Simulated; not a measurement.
# The self-interstitial S_i (6-fold void) in CdS (P6_3mc) at charge −1

How does the lattice of CdS (P6_3mc) respond to S_i (6-fold void) at charge −1, and which states lie at the filling edge? The model is a cell of 72 host atoms with 1 S put in.

Main program and level: unnamed code; plane-wave PAW DFT, r2SCAN; relaxation and single points of a defect supercell at fixed charge in a uniform background.

### 1. The starting structure

The cell holds 73 atoms: 36 Cd and 37 S. Its edges and angles: a = 12.492 Å, b = 12.492 Å, c = 13.535 Å, α = 90.0°, β = 90.0°, γ = 120.0°. It derives from CdS (space group P6_3mc). Nearest the centre at fractional (0.279, 0.721, 0.094): S73 at 0.00 Å, S23 at 2.44 Å, Cd17 at 2.44 Å, Cd10 at 2.44 Å, Cd42 at 2.44 Å, S12 at 2.44 Å, S44 at 2.44 Å, S15 at 3.80 Å. The cell carries charge −1.

Structure file:

```xyz
73
Lattice="12.4917 0.0000 0.0000 -6.2458 10.8181 0.0000 0.0000 0.0000 13.5350" Properties=species:S:1:pos:R:3 pbc="T T T"
Cd    2.0819    1.2020    3.3845
Cd    0.0000    2.4040    0.0007
S     2.0819    1.2020    5.9344
S     0.0000    2.4040    2.5506
Cd    2.0819    1.2020   10.1520
Cd    0.0000    2.4040    6.7682
S     2.0819    1.2020   12.7019
S     0.0000    2.4040    9.3181
Cd    0.0000    4.8080    3.3845
Cd   -2.0819    6.0101    0.0007
S     0.0000    4.8080    5.9344
S    -2.0819    6.0101    2.5506
Cd    0.0000    4.8080   10.1520
Cd   -2.0819    6.0101    6.7682
S     0.0000    4.8080   12.7019
S    -2.0819    6.0101    9.3181
Cd   -2.0819    8.4141    3.3845
Cd   -4.1639    9.6161    0.0007
S    -2.0819    8.4141    5.9344
S    -4.1639    9.6161    2.5506
Cd   -2.0819    8.4141   10.1520
Cd   -4.1639    9.6161    6.7682
S    -2.0819    8.4141   12.7019
S    -4.1639    9.6161    9.3181
Cd    6.2458    1.2020    3.3845
Cd    4.1639    2.4040    0.0007
S     6.2458    1.2020    5.9344
S     4.1639    2.4040    2.5506
Cd    6.2458    1.2020   10.1520
Cd    4.1639    2.4040    6.7682
S     6.2458    1.2020   12.7019
S     4.1639    2.4040    9.3181
Cd    4.1639    4.8080    3.3845
Cd    2.0819    6.0101    0.0007
S     4.1639    4.8080    5.9344
S     2.0819    6.0101    2.5506
Cd    4.1639    4.8080   10.1520
Cd    2.0819    6.0101    6.7682
S     4.1639    4.8080   12.7019
S     2.0819    6.0101    9.3181
Cd    2.0819    8.4141    3.3845
Cd    0.0000    9.6161    0.0007
S     2.0819    8.4141    5.9344
S     0.0000    9.6161    2.5506
Cd    2.0819    8.4141   10.1520
Cd    0.0000    9.6161    6.7682
S     2.0819    8.4141   12.7019
S     0.0000    9.6161    9.3181
Cd   10.4097    1.2020    3.3845
Cd    8.3278    2.4040    0.0007
S    10.4097    1.2020    5.9344
S     8.3278    2.4040    2.5506
Cd   10.4097    1.2020   10.1520
Cd    8.3278    2.4040    6.7682
S    10.4097    1.2020   12.7019
S     8.3278    2.4040    9.3181
Cd    8.3278    4.8080    3.3845
Cd    6.2458    6.0101    0.0007
S     8.3278    4.8080    5.9344
S     6.2458    6.0101    2.5506
Cd    8.3278    4.8080   10.1520
Cd    6.2458    6.0101    6.7682
S     8.3278    4.8080   12.7019
S     6.2458    6.0101    9.3181
Cd    6.2458    8.4141    3.3845
Cd    4.1639    9.6161    0.0007
S     6.2458    8.4141    5.9344
S     4.1639    9.6161    2.5506
Cd    6.2458    8.4141   10.1520
Cd    4.1639    9.6161    6.7682
S     6.2458    8.4141   12.7019
S     4.1639    9.6161    9.3181
S    -1.0196    7.8007    1.2757
```

Screening for the image-charge correction: ε∞ = (6.29, 6.29, 6.38), ε0 = (9.82, 9.82, 10.49), computed on the host (DFPT, PBEsol, on the r2SCAN cell), and a cell off the functional's own equilibrium shifts the ionic part.

The cell's shortest repeat is 12.5 Å.

Spin is on, and the cell's moment is fixed at 1 μB.

### 2. Relaxing the atoms, r2SCAN

Each atom starts 0.05 Å or so off its site in a random direction: a symmetric start keeps its symmetry, and would miss off-centre moves and Jahn–Teller distortions. Forces are taken at one point at (¼, ¼, ¼). The cell holds 1 electron more than the neutral one, with a uniform background that keeps it neutral on the whole. The electron count is odd, so at least one spin is unpaired; this run locks the moment at 1 μB.

qm1_M1.relax/input.yaml

```yaml
crystal:
  lattice:
    - [4.16389271, -3.0e-08, 0.0]
    - [-2.08194633, 3.60603688, 0.0]
    - [0.0, 0.0, 6.76750797]
  atoms:
    - { symbol: Cd, position: [0.66666667, 0.33333333, 0.50010522] }
    - { symbol: Cd, position: [0.33333333, 0.66666667, 0.00010522] }
    - { symbol: S, position: [0.66666667, 0.33333333, 0.87689478] }
    - { symbol: S, position: [0.33333333, 0.66666667, 0.37689478] }
  supercell: [3, 3, 2]
  defects:
    - { interstitial: { symbol: S, position: [0.278919, 0.721081, 0.09425] } }
total_charge: -1
basis:
  ecutwfc: 500
  xc_grid: 2
hamiltonian:
  xc: r2scan
  pseudopotentials: { kind: paw, paw: { folder: soft_1 } }
kpoints:
  mp_grid: { grid: [1, 1, 1], shift: [0.25, 0.25, 0.25] }
magnetization:
  spin_polarized: true
  initial_magnetization: 1
  spin_locking: { lock_magnetization: hard }
scf:
  occupations: { method: fixed }
  max_iter: 80
output:
  forces: true
  charged_corrections: { epsilon: [6.29, 6.29, 6.38], static_epsilon: [9.82, 9.82, 10.49] }
relax:
  f_tol: 0.02
  max_steps: 80
  random_displacement: { amplitude: 0.05, seed: 3590 }
checkpoint:
  write: "../qm1_M1.relax.run"
  compress: false
  write_wavefunctions: true
  write_every: 100000
```

Launch:

```bash
$ dft run input.yaml --threads 32 --pin off --max-ram 56524MiB --backend cuda --events-out ev --progress --plain --runs-dir out --max-vram 78GiB
```

Output:

```text
Warning: This run holds its total moment fixed (magnetization.spin_locking.lock_magnetization: hard) and mixes its density by anderson or broyden (scf.mixing.algorithm, typed or taken by auto). Slabs  [...]
Engine: dft, aarch64-unknown-linux-gnu
[...]
Pseudopotential: Cd, paw, valence charge 20, recommended cutoff 500 eV (meta_gga), soft_1/Cd.paw
Pseudopotential: S, paw, valence charge 6, recommended cutoff 500 eV (meta_gga), soft_1/S.paw
Functional definition: r2SCAN
[...]
Crystal: 73 atoms, lattice volume = 1829.073 Å³
Basis set: ecut = 500 eV, 46549 PW (Γ), exchange–correlation on 192×192×200 points (8 copies of the dense FFT grid, shifted against one another)
[...]
SCF iter  11: F=-331216.323350 eV  HF=-331216.323345 eV  |F-HF|=5.05e-6  |Δ(HF+E_count)|=   1.34e-5  Δρ=1.50e-5 (↑1.50e-5 ↓1.49e-5)  dr2=7.98e-6  dr2_τ=2.80e-7  dr2_m=7.15e-8  M=1.000 μB ∫|m|=1.262 μB [...]
SCF 1 converged in 11 iterations: F = -331216.323350 eV  dr2 = 7.98e-6
[...]
relax step   1: F+E_penalty+E_count = -331216.32335027 eV  Δ(F+E_penalty+E_count) = +0.000e0 eV  max|allowed force component| = 3.258e0 eV/Å  Δτ_max = 0.0000 Å  (11 SCF iters, dr2 threshold 1.00e-5 eV [...]
[... the SCF cycles and remarks between the steps are left out from here to the last step ...]
relax step   9: F+E_penalty+E_count = -331220.29560613 eV  Δ(F+E_penalty+E_count) = -6.497e-3 eV  max|allowed force component| = 1.277e-1 eV/Å  Δτ_max = 0.1000 Å  (9 SCF iters, dr2 threshold 2.17e-6 e [...]
relax step  11: F+E_penalty+E_count = -331220.32201213 eV  Δ(F+E_penalty+E_count) = -1.512e-2 eV  max|allowed force component| = 2.361e-1 eV/Å  Δτ_max = 0.2000 Å  (12 SCF iters, dr2 threshold 1.01e-6  [...]
[...]
relax step  19: F+E_penalty+E_count = -331220.60367671 eV  Δ(F+E_penalty+E_count) = +1.016e-2 eV  max|allowed force component| = 1.585e-1 eV/Å  Δτ_max = 0.0614 Å  (10 SCF iters, dr2 threshold 3.07e-6  [...]
[...]
SCF converged after 2 iterations
[...]
```

Elapsed: 48 s, on 1 × NVIDIA GB200 with 32 threads of Arm Neoverse V2, shared host; peak memory 4.6 GiB.

The steps of the relaxation:

| step | energy less that of the first step (eV) | largest force component (eV/Å) |
| --- | --- | --- |
| 1 | 0.0000 | 3.2578 |
| 2 | -2.5548 | 1.4217 |
| 3 | -3.4149 | 0.6429 |
| 4 | -3.7249 | 0.4302 |
| 5 | -3.8695 | 0.2563 |
| 6 | -3.9525 | 0.1230 |
| 7 | -3.9204 | 0.3587 |
| 8 | -3.9658 | 0.0970 |
| 9 | -3.9723 | 0.1277 |
| 10 | -3.9835 | 0.0637 |
| 11 | -3.9987 | 0.2361 |
| 12 | -4.0491 | 0.1280 |
| 13 | -4.0556 | 0.2261 |
| 14 | -4.1040 | 0.1707 |
| 15 | -4.1551 | 0.1886 |
| 16 | -4.2136 | 0.1871 |
| 17 | -4.2667 | 0.1320 |
| 18 | -4.2905 | 0.0855 |
| 19 | -4.2803 | 0.1585 |
| 20 | -4.2964 | 0.0135 |

Relaxation steps 7, 19 were tried and not accepted.

The atoms that moved most (Å, from the sites as typed, ahead of the random displacement, the mean shift of all atoms taken out):

| atom | dx | dy | dz | length |
| --- | --- | --- | --- | --- |
| S73 | 1.800 | -1.039 | 0.253 | 2.094 |
| S36 | 0.182 | -0.107 | 1.124 | 1.144 |
| Cd34 | -0.002 | 0.001 | -0.410 | 0.410 |
| Cd38 | -0.035 | 0.020 | -0.325 | 0.327 |
| S15 | -0.047 | -0.098 | -0.293 | 0.313 |
| S47 | 0.061 | 0.091 | -0.293 | 0.312 |
| Cd33 | 0.230 | -0.131 | 0.143 | 0.301 |
| Cd13 | -0.015 | -0.003 | -0.273 | 0.273 |

The largest force component ends at 0.0135 eV/Å, within the tolerance of 0.02 eV/Å. The energy fell by 4.30 eV, counted from the randomly displaced start.

Neighbours of S73 at the end:

| atom | distance (Å) |
| --- | --- |
| Cd34 | 2.451 |
| S36 | 2.746 |
| Cd41 | 2.753 |
| Cd9 | 2.754 |
| Cd42 | 3.109 |
| Cd10 | 3.109 |
| S44 | 3.340 |
| S12 | 3.341 |

### 3. Levels and charges at this geometry

Defect states can disperse in a cell of this size, so the energy is taken again at a 2×2×2 shifted mesh, on the relaxed structure. This run also reports how far each state near the gap is spread, and the spin density at the nuclei.

The sampling is now a 2×2×2 shifted mesh.

qm1_M1.point/input.yaml

```yaml
crystal:
  checkpoint: "../qm1_M1.relax.run"
  host: checkpoint
total_charge: -1
basis:
  ecutwfc: 500
  xc_grid: 2
hamiltonian:
  xc: r2scan
  pseudopotentials: { kind: paw, paw: { folder: soft_1 } }
kpoints:
  mp_grid: { grid: [2, 2, 2], shift: [0.5, 0.5, 0.5] }
magnetization:
  spin_polarized: true
  initial_magnetization: 1
  spin_locking: { lock_magnetization: hard }
scf:
  occupations: { method: fermi_dirac, width: 0.01 }
  max_iter: 80
output:
  forces: true
  eigenvalues: true
  charged_corrections:
    epsilon: [6.29, 6.29, 6.38]
    static_epsilon: [9.82, 9.82, 10.49]
    defect_position: [0.278919, 0.721081, 0.09425]
  eigenstates: { localisation: true }
  populations: true
  efg: {}
  band_densities: [{ bands: [v1, v1] }, { bands: [c1, c1] }]
  write_density: true
  write_potential: true
  volumetric_format: npy
checkpoint:
  read: "../qm1_M1.relax.run"
  write: "../qm1_M1.point.run"
  compress: false
  write_wavefunctions: false
  write_every: 100000
```

Output:

```text
[...]
crystal.checkpoint: the structure is that of <dir>, a `relax` run, at its step 20: its result, under r2scan at a charge of -1 e; 73 atoms read, 0 with a starting moment; crystal.structure_sha256 for t [...]
Cd: output.efg is read without spin–orbit coupling, which moves field gradients at and beside such atoms by some per cent and up to a factor of two; PAW files take it under magnetization.noncollinear  [...]
[...]
Crystal: 73 atoms, lattice volume = 1829.073 Å³
Basis set: ecut = 500 eV, 46549 PW (Γ), exchange–correlation on 192×192×200 points (8 copies of the dense FFT grid, shifted against one another)
[...]
k-points: 4 of 8 (time reversal used)
[...]
SCF iter   1: F=—  HF=-331219.888772 eV  |F-HF|=—  |Δ(HF+E_count)|=         —  Δρ=3.61e-4 (↑3.54e-4 ↓3.61e-4)  dr2=9.25e-3  dr2_τ=6.91e-5  dr2_m=4.76e-6  M=1.000 μB ∫|m|=1.188 μB  β_m=1.20  ethr=1.23e [...]
[...]
SCF 1 converged in 9 iterations: F = -331219.893514 eV  dr2 = 4.12e-8
[...]
SCF converged after 9 iterations
[...]
--- Löwdin populations: 73 sites ---
[...]
spilling = 0.007149 (of n_electrons = 943.000000)
--- Band densities, each state counted as filled ---
[...]
```

The job ended after 17 s (1 × NVIDIA GB200 with 32 threads; peak memory 6 GiB).

Under r2SCAN at a 2×2×2 shifted mesh the largest force component on this structure is 0.04 eV/Å.

States next to the filling edge at the first k-point, on the run's own zero (eigenstates.tsv). The participation number counts the atoms that a state is spread over, of 73; bands count from 0.

| spin | band | energy (eV) | occupation | participation | largest share on | share |
| --- | --- | --- | --- | --- | --- | --- |
| down | 465 | 6.047 | 1.00 | 45.1 | S11 | 0.05 |
| down | 466 | 6.127 | 1.00 | 37.6 | S43 | 0.07 |
| down | 467 | 6.172 | 1.00 | 47.3 | S11 | 0.05 |
| down | 468 | 6.284 | 1.00 | 23.9 | S36 | 0.14 |
| down | 469 | 6.710 | 1.00 | 8.4 | S73 | 0.28 |
| down | 470 | 6.896 | 1.00 | 5.4 | S73 | 0.38 |
| down | 471 | 8.290 | 0.00 | 4.5 | S73 | 0.35 |
| down | 472 | 9.149 | 0.00 | 70.7 | Cd1 | 0.02 |
| down | 473 | 9.697 | 0.00 | 56.7 | Cd58 | 0.03 |
| down | 474 | 9.797 | 0.00 | 60.5 | Cd45 | 0.03 |
| down | 475 | 9.972 | 0.00 | 65.8 | Cd54 | 0.03 |
| up | 466 | 6.092 | 1.00 | 36.5 | S36 | 0.08 |
| up | 467 | 6.157 | 1.00 | 47.3 | S11 | 0.05 |
| up | 468 | 6.243 | 1.00 | 34.5 | S36 | 0.09 |
| up | 469 | 6.601 | 1.00 | 8.9 | S73 | 0.27 |
| up | 470 | 6.769 | 1.00 | 5.8 | S73 | 0.36 |
| up | 471 | 7.337 | 1.00 | 4.5 | S73 | 0.34 |
| up | 472 | 9.141 | 0.00 | 70.6 | Cd1 | 0.02 |
| up | 473 | 9.689 | 0.00 | 56.4 | Cd58 | 0.03 |
| up | 474 | 9.785 | 0.00 | 59.9 | Cd49 | 0.03 |
| up | 475 | 9.963 | 0.00 | 66.9 | Cd1 | 0.02 |
| up | 476 | 10.215 | 0.00 | 57.6 | Cd69 | 0.04 |

Under r2SCAN at the first k-point of a 2×2×2 shifted mesh, the highest filled state is spin up, spread over 5 of 73 atoms, and the lowest empty one, 0.95 eV above it, is spin down, spread over 4 of 73 atoms.

The largest moments in the atoms' spheres: S73 0.31, S36 0.29, S35 0.05, S47 0.01, S15 0.01, S23 0.01 μB.

Isotropic hyperfine couplings from the contact spin densities (Fermi contact term with core polarisation, no dipolar part), the largest:

| atom | isotope | distance from the centre (Å) | contact spin density (e/Å³) | A (MHz) |
| --- | --- | --- | --- | --- |
| Cd34 | 111Cd | 3.96 | -0.636 | 89.8 |
| Cd41 | 111Cd | 3.69 | -0.581 | 81.9 |
| Cd9 | 111Cd | 3.69 | -0.579 | 81.7 |
| S36 | 33S | 4.49 | 1.47 | 75.0 |
| S73 | 33S | 2.10 | 1.27 | 64.5 |
| Cd38 | 111Cd | 6.26 | -0.293 | 41.4 |
| S35 | 33S | 7.78 | 0.682 | 34.7 |
| Cd42 | 111Cd | 2.31 | -0.165 | 23.3 |
| Cd10 | 111Cd | 2.31 | -0.164 | 23.2 |
| Cd62 | 111Cd | 7.85 | 0.139 | -19.7 |

### 4. Summary of results

```yaml
charge: −1
total_moment: 1.00 μB, locked in the input
energy_gained_in_the_first_finished_relaxation_of_this_state_as_set_up: 4.30 eV, from the start as set up
largest_displacement_from_the_places_given_at_the_start: 2.09 Å
neighbours_of_s73: Cd 2.45, S 2.75, Cd 2.75, Cd 2.75, Cd 3.11, Cd 3.11 Å
highest_filled_state_at_the_first_k_point: spin up, spread over 5 of 73 atoms
lowest_empty_state_at_the_first_k_point: 0.95 eV above it, spin down, spread over 4 of 73 atoms
largest_moment_in_an_atom_s_sphere: 0.31 μB on S73; 1 other comes within a tenth of that
largest_contact_hyperfine_coupling: 90 MHz (111Cd, Cd34)
```

**Reading.** At charge −1 the cell relaxes by 4.30 eV from its start (a figure that depends in part on that start) in its first finished relaxation; after the last one (r2SCAN) atoms stand up to 2.09 Å from the places given at the start; at the first k-point the highest filled state is spread over 5 of 73 atoms and the lowest empty one lies 0.95 eV above it. The energy fell by 4.296 eV from the randomly displaced start; against the sites as typed, S73 ends farthest off, by 2.09 Å, once the mean shift is taken out. S73 ends 2.10 Å from where it was put, so the defect's name tells the start alone. What this leaves open: r2SCAN makes the gap too small and tends to spread out bound carriers; spin–orbit coupling, which can matter with heavy atoms, is left out.

[Logs are printed without paths, hosts, clocks, repeated set-up lines and the standing remarks that a program may print on its own settings, such as how far it seeks lower states.]

[Hosts, paths, dates, database ids (printed as entryN), source tags and the programs' standing remarks are cut or masked in the printed files.]

[A defect's name tells the site on which it was built; relaxed atoms can leave that site.]

[For some hosts the program warned that the k-mesh of the response run may be too coarse for force constants and the static dielectric constant; such warnings are not shown here.]
